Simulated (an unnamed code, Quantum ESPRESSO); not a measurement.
# NaCl (Pm-3m): phonons by level of theory, part 2 of 3

Aim: how far do the phonons of NaCl (Pm-3m) hang on the functional and the potentials?

Quantum ESPRESSO 7.5; DFT LDA, scalar-relativistic, plane waves, PseudoDojo norm-conserving pseudopotentials.

So far. Step 2 (A first look): A gap of 3.6 eV opens on this mesh, so the crystal is taken as an insulator; the start stands at -3.0 GPa. Step 4 (Ground state): The cell stands at -0.005 GPa, close enough for phonons.

### 5. Zone-centre response

At q = 0 one unit cell holds all displacements; symmetry groups them into irreducible representations that are solved one by one. The response to a field gives ε∞ and the Born charges, which polar modes need.

ph.in reads:

```
phonons
&INPUTPH
  prefix = 'x'
  outdir = './tmp'
  fildyn = 'g.dyn'
  tr2_ph = 1.0d-18
  epsil  = .true.
/
0.000000000000 0.000000000000 0.000000000000
```

On the command line:

```console
> OMP_NUM_THREADS=1 mpirun -n 2 ph.x -nk 2 -in ph.in > ph.out
```

What it wrote:

```text
[banners, grids, parts of the stress and lines that vanish by symmetry left out]
[banner, memory and clock lines left out]
Program PHONON v.7.5

     ./tmp/x.save/

     IMPORTANT: XC functional enforced from input :
     Exchange-correlation= PW
                           (   1   4   0   0   0   0   0)
     Any further DFT definition will be discarded
     Please, verify this is what you really want

     G-vector sticks info

     Reading collected, re-writing distributed wavefunctions in ./tmp/

     Number and degeneracy of irreps per q-point
       N         xq(1)         xq(2)         xq(3)   N irreps
       1   0.000000000   0.000000000   0.000000000       2
        3   3

     Calculation of q =    0.0000000   0.0000000   0.0000000

     phonons

     bravais-lattice index     =            0
     lattice parameter (alat)  =       6.3672  a.u.
     unit-cell volume          =     258.1312 (a.u.)^3
     number of atoms/cell      =            2
     number of atomic types    =            2
     kinetic-energy cut-off    =      88.0000  Ry
     charge density cut-off    =     352.0000  Ry
     convergence threshold     =      1.0E-18
     beta                      =       0.7000
     number of iterations used =            4
     Exchange-correlation= PW
                           (   1   4   0   0   0   0   0)

     celldm(1)=    6.36718  celldm(2)=    0.00000  celldm(3)=    0.00000
     celldm(4)=    0.00000  celldm(5)=    0.00000  celldm(6)=    0.00000

     crystal axes: (cart. coord. in units of alat)
               a(1) = (  1.0000  0.0000  0.0000 )
               a(2) = (  0.0000  1.0000  0.0000 )
               a(3) = (  0.0000  0.0000  1.0000 )

     reciprocal axes: (cart. coord. in units 2 pi/alat)
               b(1) = (  1.0000  0.0000  0.0000 )
               b(2) = (  0.0000  1.0000  0.0000 )
               b(3) = (  0.0000  0.0000  1.0000 )

     Atoms inside the unit cell:

     Cartesian axes

     site n.  atom      mass           positions (alat units)
        1  Na     22.9898   tau(    1) = (    0.00000    0.00000    0.00000  )
        2  Cl     35.4500   tau(    2) = (    0.50000    0.50000    0.50000  )

     Computing dynamical matrix for
                    q = (   0.0000000   0.0000000   0.0000000 )

     49 Sym.Ops. (with q -> -q+G )

     G cutoff =  361.4736  (  28671 G-vectors)     FFT grid: ( 40, 40, 40)
     number of k points=    35
                       cart. coord. in units 2pi/alat
        k(    1) = (   0.0000000   0.0000000   0.0000000), wk =   0.0039062
        k(    2) = (   0.0000000   0.0000000   0.1250000), wk =   0.0234375
        k(    3) = (   0.0000000   0.0000000   0.2500000), wk =   0.0234375
        [... further k-points left out ...]

     PseudoPot. # 1 for Na read from file:
     ./pseudo/Na.upf
     Pseudo is Norm-conserving, Zval =  9.0
     Using radial grid of 1968 points,  4 beta functions with:
                l(1) =   0
                l(2) =   0
                l(3) =   1
                l(4) =   1

     PseudoPot. # 2 for Cl read from file:
     ./pseudo/Cl.upf
     Pseudo is Norm-conserving + core correction, Zval =  7.0
     Using radial grid of 1016 points,  6 beta functions with:
                l(1) =   0
                l(2) =   0
                l(3) =   1
                l(4) =   1
                l(5) =   2
                l(6) =   2

     Mode symmetry, O_h (m-3m)  point group:

     Electric field:
     Dielectric constant
     Born effective charges as d Force / d E

     Atomic displacements:
     There are    2 irreducible representations

     Representation     1      3 modes -  To be done

     Representation     2      3 modes -  To be done

     Alpha used in Ewald sum =   2.8000

     Electric Fields Calculation

      iter #   1   av.it.:   6.2
      thresh= 1.000E-02 alpha_mix =  0.700 |ddv_scf|^2 =  1.780E-07

      iter #   2   av.it.:  11.3
      thresh= 4.219E-05 alpha_mix =  0.700 |ddv_scf|^2 =  2.503E-08

      iter #   3   av.it.:  11.1
      thresh= 1.582E-05 alpha_mix =  0.700 |ddv_scf|^2 =  1.242E-10

      iter #   4   av.it.:  11.4
      thresh= 1.114E-06 alpha_mix =  0.700 |ddv_scf|^2 =  1.269E-12

      iter #   5   av.it.:  11.3
      thresh= 1.127E-07 alpha_mix =  0.700 |ddv_scf|^2 =  4.684E-15

      iter #   6   av.it.:  11.6
      thresh= 6.844E-09 alpha_mix =  0.700 |ddv_scf|^2 =  2.819E-17

      iter #   7   av.it.:  12.3
      thresh= 5.310E-10 alpha_mix =  0.700 |ddv_scf|^2 =  1.601E-19

     End of electric fields calculation

          Dielectric constant in cartesian axis

          (       2.902395123       0.000000000       0.000000000 )
          (       0.000000000       2.902395123       0.000000000 )
          (       0.000000000       0.000000000       2.902395123 )

          Effective charges (d Force / dE) in cartesian axis without acoustic sum rule applied (asr)

           atom    1  Na    Mean Z*:        1.16941
      Ex  (        1.16941        0.00000        0.00000 )
      Ey  (        0.00000        1.16941        0.00000 )
      Ez  (        0.00000        0.00000        1.16941 )
           atom    2  Cl    Mean Z*:       -1.17115
      Ex  (       -1.17115        0.00000        0.00000 )
      Ey  (        0.00000       -1.17115        0.00000 )
      Ez  (        0.00000        0.00000       -1.17115 )

          Effective charges Sum: Mean:       -0.00174
             -0.00174        0.00000        0.00000
              0.00000       -0.00174        0.00000
              0.00000        0.00000       -0.00174

          Effective charges (d Force / dE) in cartesian axis with asr applied:
           atom    1  Na    Mean Z*:        1.17028
      E*x (        1.17028        0.00000        0.00000 )
      E*y (        0.00000        1.17028        0.00000 )
      E*z (        0.00000        0.00000        1.17028 )
           atom    2  Cl    Mean Z*:       -1.17028
      E*x (       -1.17028        0.00000        0.00000 )
      E*y (        0.00000       -1.17028        0.00000 )
      E*z (        0.00000        0.00000       -1.17028 )

     Representation #   1 modes #   1   2   3

     Self-consistent Calculation

      iter #   1   av.it.:   6.0
      thresh= 1.000E-02 alpha_mix =  0.700 |ddv_scf|^2 =  3.680E-07

      iter #   2   av.it.:  11.2
      thresh= 6.066E-05 alpha_mix =  0.700 |ddv_scf|^2 =  4.571E-08

      iter #   3   av.it.:  11.1
      thresh= 2.138E-05 alpha_mix =  0.700 |ddv_scf|^2 =  4.477E-10

      iter #   4   av.it.:  11.0
      thresh= 2.116E-06 alpha_mix =  0.700 |ddv_scf|^2 =  2.784E-12

      iter #   5   av.it.:  11.7
      thresh= 1.669E-07 alpha_mix =  0.700 |ddv_scf|^2 =  1.821E-14

      iter #   6   av.it.:  11.7
      thresh= 1.349E-08 alpha_mix =  0.700 |ddv_scf|^2 =  8.087E-17

      iter #   7   av.it.:  11.8
      thresh= 8.993E-10 alpha_mix =  0.700 |ddv_scf|^2 =  9.228E-19

     End of self-consistent calculation

     Convergence has been achieved

     Representation #   2 modes #   4   5   6

     Self-consistent Calculation

      iter #   1   av.it.:   7.3
      thresh= 1.000E-02 alpha_mix =  0.700 |ddv_scf|^2 =  1.654E-06

      iter #   2   av.it.:  11.6
      thresh= 1.286E-04 alpha_mix =  0.700 |ddv_scf|^2 =  2.416E-08

      iter #   3   av.it.:  11.7
      thresh= 1.554E-05 alpha_mix =  0.700 |ddv_scf|^2 =  3.247E-09

      iter #   4   av.it.:  11.4
      thresh= 5.698E-06 alpha_mix =  0.700 |ddv_scf|^2 =  1.188E-11

      iter #   5   av.it.:  11.7
      thresh= 3.447E-07 alpha_mix =  0.700 |ddv_scf|^2 =  4.641E-14

      iter #   6   av.it.:  11.5
      thresh= 2.154E-08 alpha_mix =  0.700 |ddv_scf|^2 =  2.395E-16

      iter #   7   av.it.:  11.8
      thresh= 1.547E-09 alpha_mix =  0.700 |ddv_scf|^2 =  6.141E-18

      iter #   8   av.it.:  11.9
      thresh= 2.478E-10 alpha_mix =  0.700 |ddv_scf|^2 =  6.413E-21

     End of self-consistent calculation

     Convergence has been achieved

     Number of q in the star =    1
     List of q in the star:
          1   0.000000000   0.000000000   0.000000000

          Dielectric constant in cartesian axis

          (       2.902395123       0.000000000       0.000000000 )
          (       0.000000000       2.902395123       0.000000000 )
          (       0.000000000       0.000000000       2.902395123 )

          Effective charges (d Force / dE) in cartesian axis without acoustic sum rule applied (asr)

           atom    1  Na    Mean Z*:        1.16941
      Ex  (        1.16941        0.00000        0.00000 )
      Ey  (        0.00000        1.16941        0.00000 )
      Ez  (        0.00000        0.00000        1.16941 )
           atom    2  Cl    Mean Z*:       -1.17115
      Ex  (       -1.17115        0.00000        0.00000 )
      Ey  (        0.00000       -1.17115        0.00000 )
      Ez  (        0.00000        0.00000       -1.17115 )

          Effective charges Sum: Mean:       -0.00174
             -0.00174        0.00000        0.00000
              0.00000       -0.00174        0.00000
              0.00000        0.00000       -0.00174

          Effective charges (d Force / dE) in cartesian axis with asr applied:
           atom    1  Na    Mean Z*:        1.17028
      E*x (        1.17028        0.00000        0.00000 )
      E*y (        0.00000        1.17028        0.00000 )
      E*z (        0.00000        0.00000        1.17028 )
           atom    2  Cl    Mean Z*:       -1.17028
      E*x (       -1.17028        0.00000        0.00000 )
      E*y (        0.00000       -1.17028        0.00000 )
      E*z (        0.00000        0.00000       -1.17028 )

     Diagonalizing the dynamical matrix

     q = (    0.000000000   0.000000000   0.000000000 )

 **************************************************************************
     freq (    1) =       0.356186 [THz] =      11.881087 [cm-1]
     freq (    2) =       0.356186 [THz] =      11.881087 [cm-1]
     freq (    3) =       0.356186 [THz] =      11.881087 [cm-1]
     freq (    4) =       3.427513 [THz] =     114.329515 [cm-1]
     freq (    5) =       3.427513 [THz] =     114.329515 [cm-1]
     freq (    6) =       3.427513 [THz] =     114.329515 [cm-1]
 **************************************************************************

     Mode symmetry, O_h (m-3m)  point group:

     freq (   1-   3) =         11.9  [cm-1]   --> T_1u G_15  G_4- I
     freq (   4-   6) =        114.3  [cm-1]   --> T_1u G_15  G_4- I
```

Hardware: 2 MPI ranks of Arm Neoverse V1, shared host.

This step gave:

```
miss of the charge sum rule                                       : 0.001740 e
largest acoustic frequency at the zone centre before the sum rule : 11.88 cm⁻¹
highest optical zone-centre mode (no LO-TO term)                  : 114.3 cm⁻¹
lowest optical zone-centre mode                                   : 114.3 cm⁻¹
mean high-frequency dielectric constant                           : 2.902
largest Born charge in size (third of the trace)                  : 1.171 e
```

Born charge (rows field, columns displacement), before the sum rule (e), principal values of the symmetric part by kind of site:

| atom | atoms with these values | low | middle | high | mean |
| --- | --- | --- | --- | --- | --- |
| Na1 | 1 | 1.17 | 1.17 | 1.17 | 1.17 |
| Cl2 | 1 | -1.17 | -1.17 | -1.17 | -1.17 |

In full for Na1:

```
1.17 0.00 0.00
0.00 1.17 0.00
0.00 0.00 1.17
```

High-frequency dielectric tensor:

```
2.90 0.00 0.00
0.00 2.90 0.00
0.00 0.00 2.90
```

The acoustic modes at Γ come out as far as 11.9 cm⁻¹ from zero, where they should vanish, a sizeable error of basis and grid; the Born charges miss their sum rule by 0.0017 e, which is good.

### 6. Modes with the sum rule

A rigid shift of the crystal must cost nothing, but grids and finite bases break this; the acoustic sum rule is imposed before the matrix is diagonalised again. With Born charges the intensities follow, and the static dielectric tensor.

dynmat.in reads:

```
&INPUT
  fildyn = 'g.dyn'
  asr    = 'simple'
  fileig = 'dynmat.eig'
  lperm  = .true.
/
```

On the command line:

```console
> dynmat.x -in dynmat.in > dynmat.out
```

What it wrote:

```text
[banner, memory and clock lines left out]
Program DYNMAT v.7.5

     Reading Dynamical Matrix from file g.dyn
     ...Force constants read
     ...epsilon and Z* read
     A direction for q was not specified:TO-LO splitting will be absent

     Polarizability (A^3 units)
     multiply by 0.611946 for Clausius-Mossotti correction
         5.790748    0.000000    0.000000
         0.000000    5.790748    0.000000
         0.000000    0.000000    5.790748

     IR activities are in (D/A)^2/amu units

# mode   [cm-1]    [THz]      IR
    1     -0.00   -0.0000    0.0000
    2     -0.00   -0.0000    0.0000
    3     -0.00   -0.0000    0.0000
    4    113.34    3.3979    2.2657
    5    113.34    3.3979    2.2657
    6    113.34    3.3979    2.2657

Electronic dielectric permittivity tensor (relative, adimensional)
         2.902395    0.000000    0.000000
         0.000000    2.902395    0.000000
         0.000000    0.000000    2.902395

 ... with zone-center polar mode contributions
        12.736377    0.000000    0.000000
         0.000000   12.736377    0.000000
         0.000000    0.000000   12.736377
```

Hardware: 1 thread.

This step gave:

* highest optical zone-centre mode (no LO-TO term): 113.3 cm⁻¹
* lowest optical zone-centre mode: 113.3 cm⁻¹
* mean static dielectric constant: 12.74

Unit eigenvectors of the mass-weighted matrix after the sum rule; no LO-TO term. Modes at Γ, with each element's share of the kinetic energy:

| mode | frequency (cm⁻¹) | symmetry | Na % | Cl % |
| --- | --- | --- | --- | --- |
| 1 | 0.0 | acoustic | 39 | 61 |
| 2 | 0.0 | acoustic | 39 | 61 |
| 3 | 0.0 | acoustic | 39 | 61 |
| 4 | 113.3 | T1u | 61 | 39 |
| 5 | 113.3 | T1u | 61 | 39 |
| 6 | 113.3 | T1u | 61 | 39 |

Displacements in mode 6 (113.3 cm⁻¹), the largest set to 1:
```
Na1  1.00  0.00  0.00
Cl2 -0.65  0.00  0.00
```

Degenerate modes summed, no LO-TO term. Lines of the infrared spectrum (strongest = 100):

| position (cm⁻¹) | lines merged | label | IR intensity, relative |
| --- | --- | --- | --- |
| 113 | 3 | T1u | 100 |

Static dielectric tensor (ions relaxed, fixed cell):

```
12.74  0.00  0.00
 0.00 12.74  0.00
 0.00  0.00 12.74
```

The rule also moves an optical mode by 1.0 cm⁻¹.

### 7. Modes along a direction of q (1 0 0)

A longitudinal polar mode sets up a macroscopic field that stiffens it; the term hangs on the direction from which q goes to zero.

dynmat.in reads:

```
&INPUT
  fildyn = 'g.dyn'
  asr    = 'simple'
  fileig = 'dynmat.eig'
  q(1)   = 1.0
  q(2)   = 0.0
  q(3)   = 0.0
/
```

On the command line:

```console
> dynmat.x -in dynmat.in > dynmat.out
```

What it wrote:

```text
[banner, memory and clock lines left out]
Program DYNMAT v.7.5

     Reading Dynamical Matrix from file g.dyn
     ...Force constants read
     ...epsilon and Z* read

     Polarizability (A^3 units)
     multiply by 0.611946 for Clausius-Mossotti correction
         5.790748    0.000000    0.000000
         0.000000    5.790748    0.000000
         0.000000    0.000000    5.790748

     IR activities are in (D/A)^2/amu units

# mode   [cm-1]    [THz]      IR
    1     -0.00   -0.0000    0.0000
    2     -0.00   -0.0000    0.0000
    3     -0.00   -0.0000    0.0000
    4    113.34    3.3979    2.2657
    5    113.34    3.3979    2.2657
    6    237.43    7.1180    2.2657
```

Read from the output:

- highest mode moved by the LO-TO term: 237.4 cm⁻¹

Zone-centre frequencies as printed; negative means imaginary. Modes:

| mode | frequency (cm⁻¹) |
| --- | --- |
| 1 | 0 |
| 2 | 0 |
| 3 | 0 |
| 4 | 113.3 |
| 5 | 113.3 |
| 6 | 237.4 |

The field moves one mode, from 113 to 237 cm⁻¹; the others stay.

### 8. Relaxing the cell and atoms, LDA, JTH PAW

Each level has its own equilibrium cell, and frequencies belong to that cell.

The potential files change with the level, under the same file names as before.

This step: DFT LDA, scalar-relativistic, plane waves, JTH PAW pseudopotentials (Quantum ESPRESSO 7.5).

relax.in reads:

```
&CONTROL
  calculation   = 'vc-relax'
  prefix        = 'x'
  outdir        = './tmp'
  pseudo_dir    = './pseudo'
  tprnfor       = .true.
  tstress       = .true.
  forc_conv_thr = 2.0d-05
  etot_conv_thr = 1.0d-07
  nstep         = 40
/
&SYSTEM
  ibrav       = 0
  nat         = 2
  ntyp        = 2
  ecutwfc     = 50.0
  ecutrho     = 250.0
  occupations = 'fixed'
  nbnd        = 10
/
&ELECTRONS
  conv_thr         = 1.0d-11
  mixing_beta      = 0.7
  electron_maxstep = 100
/
&IONS
/
&CELL
  press_conv_thr = 0.2
/
ATOMIC_SPECIES
 Na     22.9898  Na.upf
 Cl     35.4500  Cl.upf
CELL_PARAMETERS angstrom
     3.369364080    0.000000000    0.000000000
     0.000000000    3.369364080    0.000000000
     0.000000000    0.000000000    3.369364080
ATOMIC_POSITIONS crystal
 Na     0.000000000   0.000000000   0.000000000
 Cl     0.500000000   0.500000000   0.500000000
K_POINTS automatic
 6 6 6 0 0 0
```

On the command line:

```console
> OMP_NUM_THREADS=1 mpirun -n 2 pw.x -nk 2 -in relax.in > relax.out
```

What it wrote:

```text
[banners, grids, parts of the stress and lines that vanish by symmetry left out]
[banner, memory and clock lines left out]
Program PWSCF v.7.5

[...]
kinetic-energy cutoff     =      50.0000  Ry
     charge density cutoff     =     250.0000  Ry
     scf convergence threshold =      1.0E-11
[...]
energy convergence thresh.=      1.0E-07
     force convergence thresh. =      2.0E-05
     press convergence thresh. =      2.0E-01
     Exchange-correlation= SLA PW NOGX NOGC
                           (   1   4   0   0   0   0   0)
[...]
48 Sym. Ops., with inversion, found
[...]
number of k points=    20
[...]
End of self-consistent calculation
[...]
highest occupied, lowest unoccupied level (ev):     3.3014    7.2982
!    total energy              =    -184.65027481 Ry
[...]
convergence has been achieved in  11 iterations
[...]
scf convergence threshold =      1.0E-13
[...]
press convergence thresh. =      2.0E-01
     Exchange-correlation= SLA PW NOGX NOGC
                           (   1   4   0   0   0   0   0)
[...]
48 Sym. Ops., with inversion, found
[...]
number of k points=    20
[...]
c_bands:  1 eigenvalues not converged
     c_bands:  1 eigenvalues not converged
[...]
End of self-consistent calculation
[...]
highest occupied, lowest unoccupied level (ev):     3.4768    7.5387
!    total energy              =    -184.65014754 Ry
[...]
convergence has been achieved in  13 iterations
[...]
atom    1 type  1   force =     0.00000000    0.00000000    0.00000000
     atom    2 type  2   force =     0.00000000    0.00000000    0.00000000
     Total force =     0.000000     Total SCF correction =     0.000000
[...]
total   stress  (Ry/bohr**3)                   (kbar)     P=       -0.05
[...]
XML data file, charge density, pseudopotentials, collected wavefunctions
```

Hardware: 2 MPI ranks.

Step by step:

| step | energy less that of the first step (eV) | largest force (eV/Å) | pressure (GPa) | volume (Å³) |
| --- | --- | --- | --- | --- |
| 1 | 0.0000 | 0.0000 | -0.61 | 38.25 |
| 2 | -0.0004 | 0.0000 | -0.50 | 38.13 |
| 3 | -0.0009 | 0.0000 | -0.33 | 37.95 |
| 4 | -0.0012 | 0.0000 | -0.07 | 37.69 |
| 5 | -0.0012 | 0.0000 | 0.00 | 37.62 |
| 6 | -0.0012 | 0.0000 | 0.00 | 37.62 |
| 7 | 0.0017 | 0.0000 | -0.01 | 37.62 |

| conventional cell, symmetrised | before | after | change |
| --- | --- | --- | --- |
| a (Å) | 3.369 | 3.351 | -0.6 % |
| b (Å) | 3.369 | 3.351 | -0.6 % |
| c (Å) | 3.369 | 3.351 | -0.6 % |
| volume (Å³/atom) | 19.13 | 18.81 | -1.7 % |

The relaxed structure:

```cif
data_structure
_symmetry_space_group_name_H-M 'P 1'
_symmetry_Int_Tables_number 1
_cell_length_a 3.3506
_cell_length_b 3.3506
_cell_length_c 3.3506
_cell_angle_alpha 90.000
_cell_angle_beta 90.000
_cell_angle_gamma 90.000
_cell_volume 37.62
loop_
_atom_site_label
_atom_site_type_symbol
_atom_site_fract_x
_atom_site_fract_y
_atom_site_fract_z
_atom_site_occupancy
Na1 Na 0.00000 0.00000 0.00000 1
Cl2 Cl 0.50000 0.50000 0.50000 1
```

Read from the output:

```
volume per atom   : 18.81 Å³
gap on the k-mesh : 4.062 eV
```

The volume changes by -1.7 % from the cell with which this run began.

(Part 2 of 3 ends here.)

[Host names and launcher messages were left out of these logs when they were recorded.]

[Logs are printed without paths, hosts, clocks, repeated set-up lines and the standing remarks that a program may print on its own settings, such as how far it seeks lower states.]

[Hosts, paths, dates, database ids (printed as entryN), source tags and the programs' standing remarks are cut or masked in the printed files.]
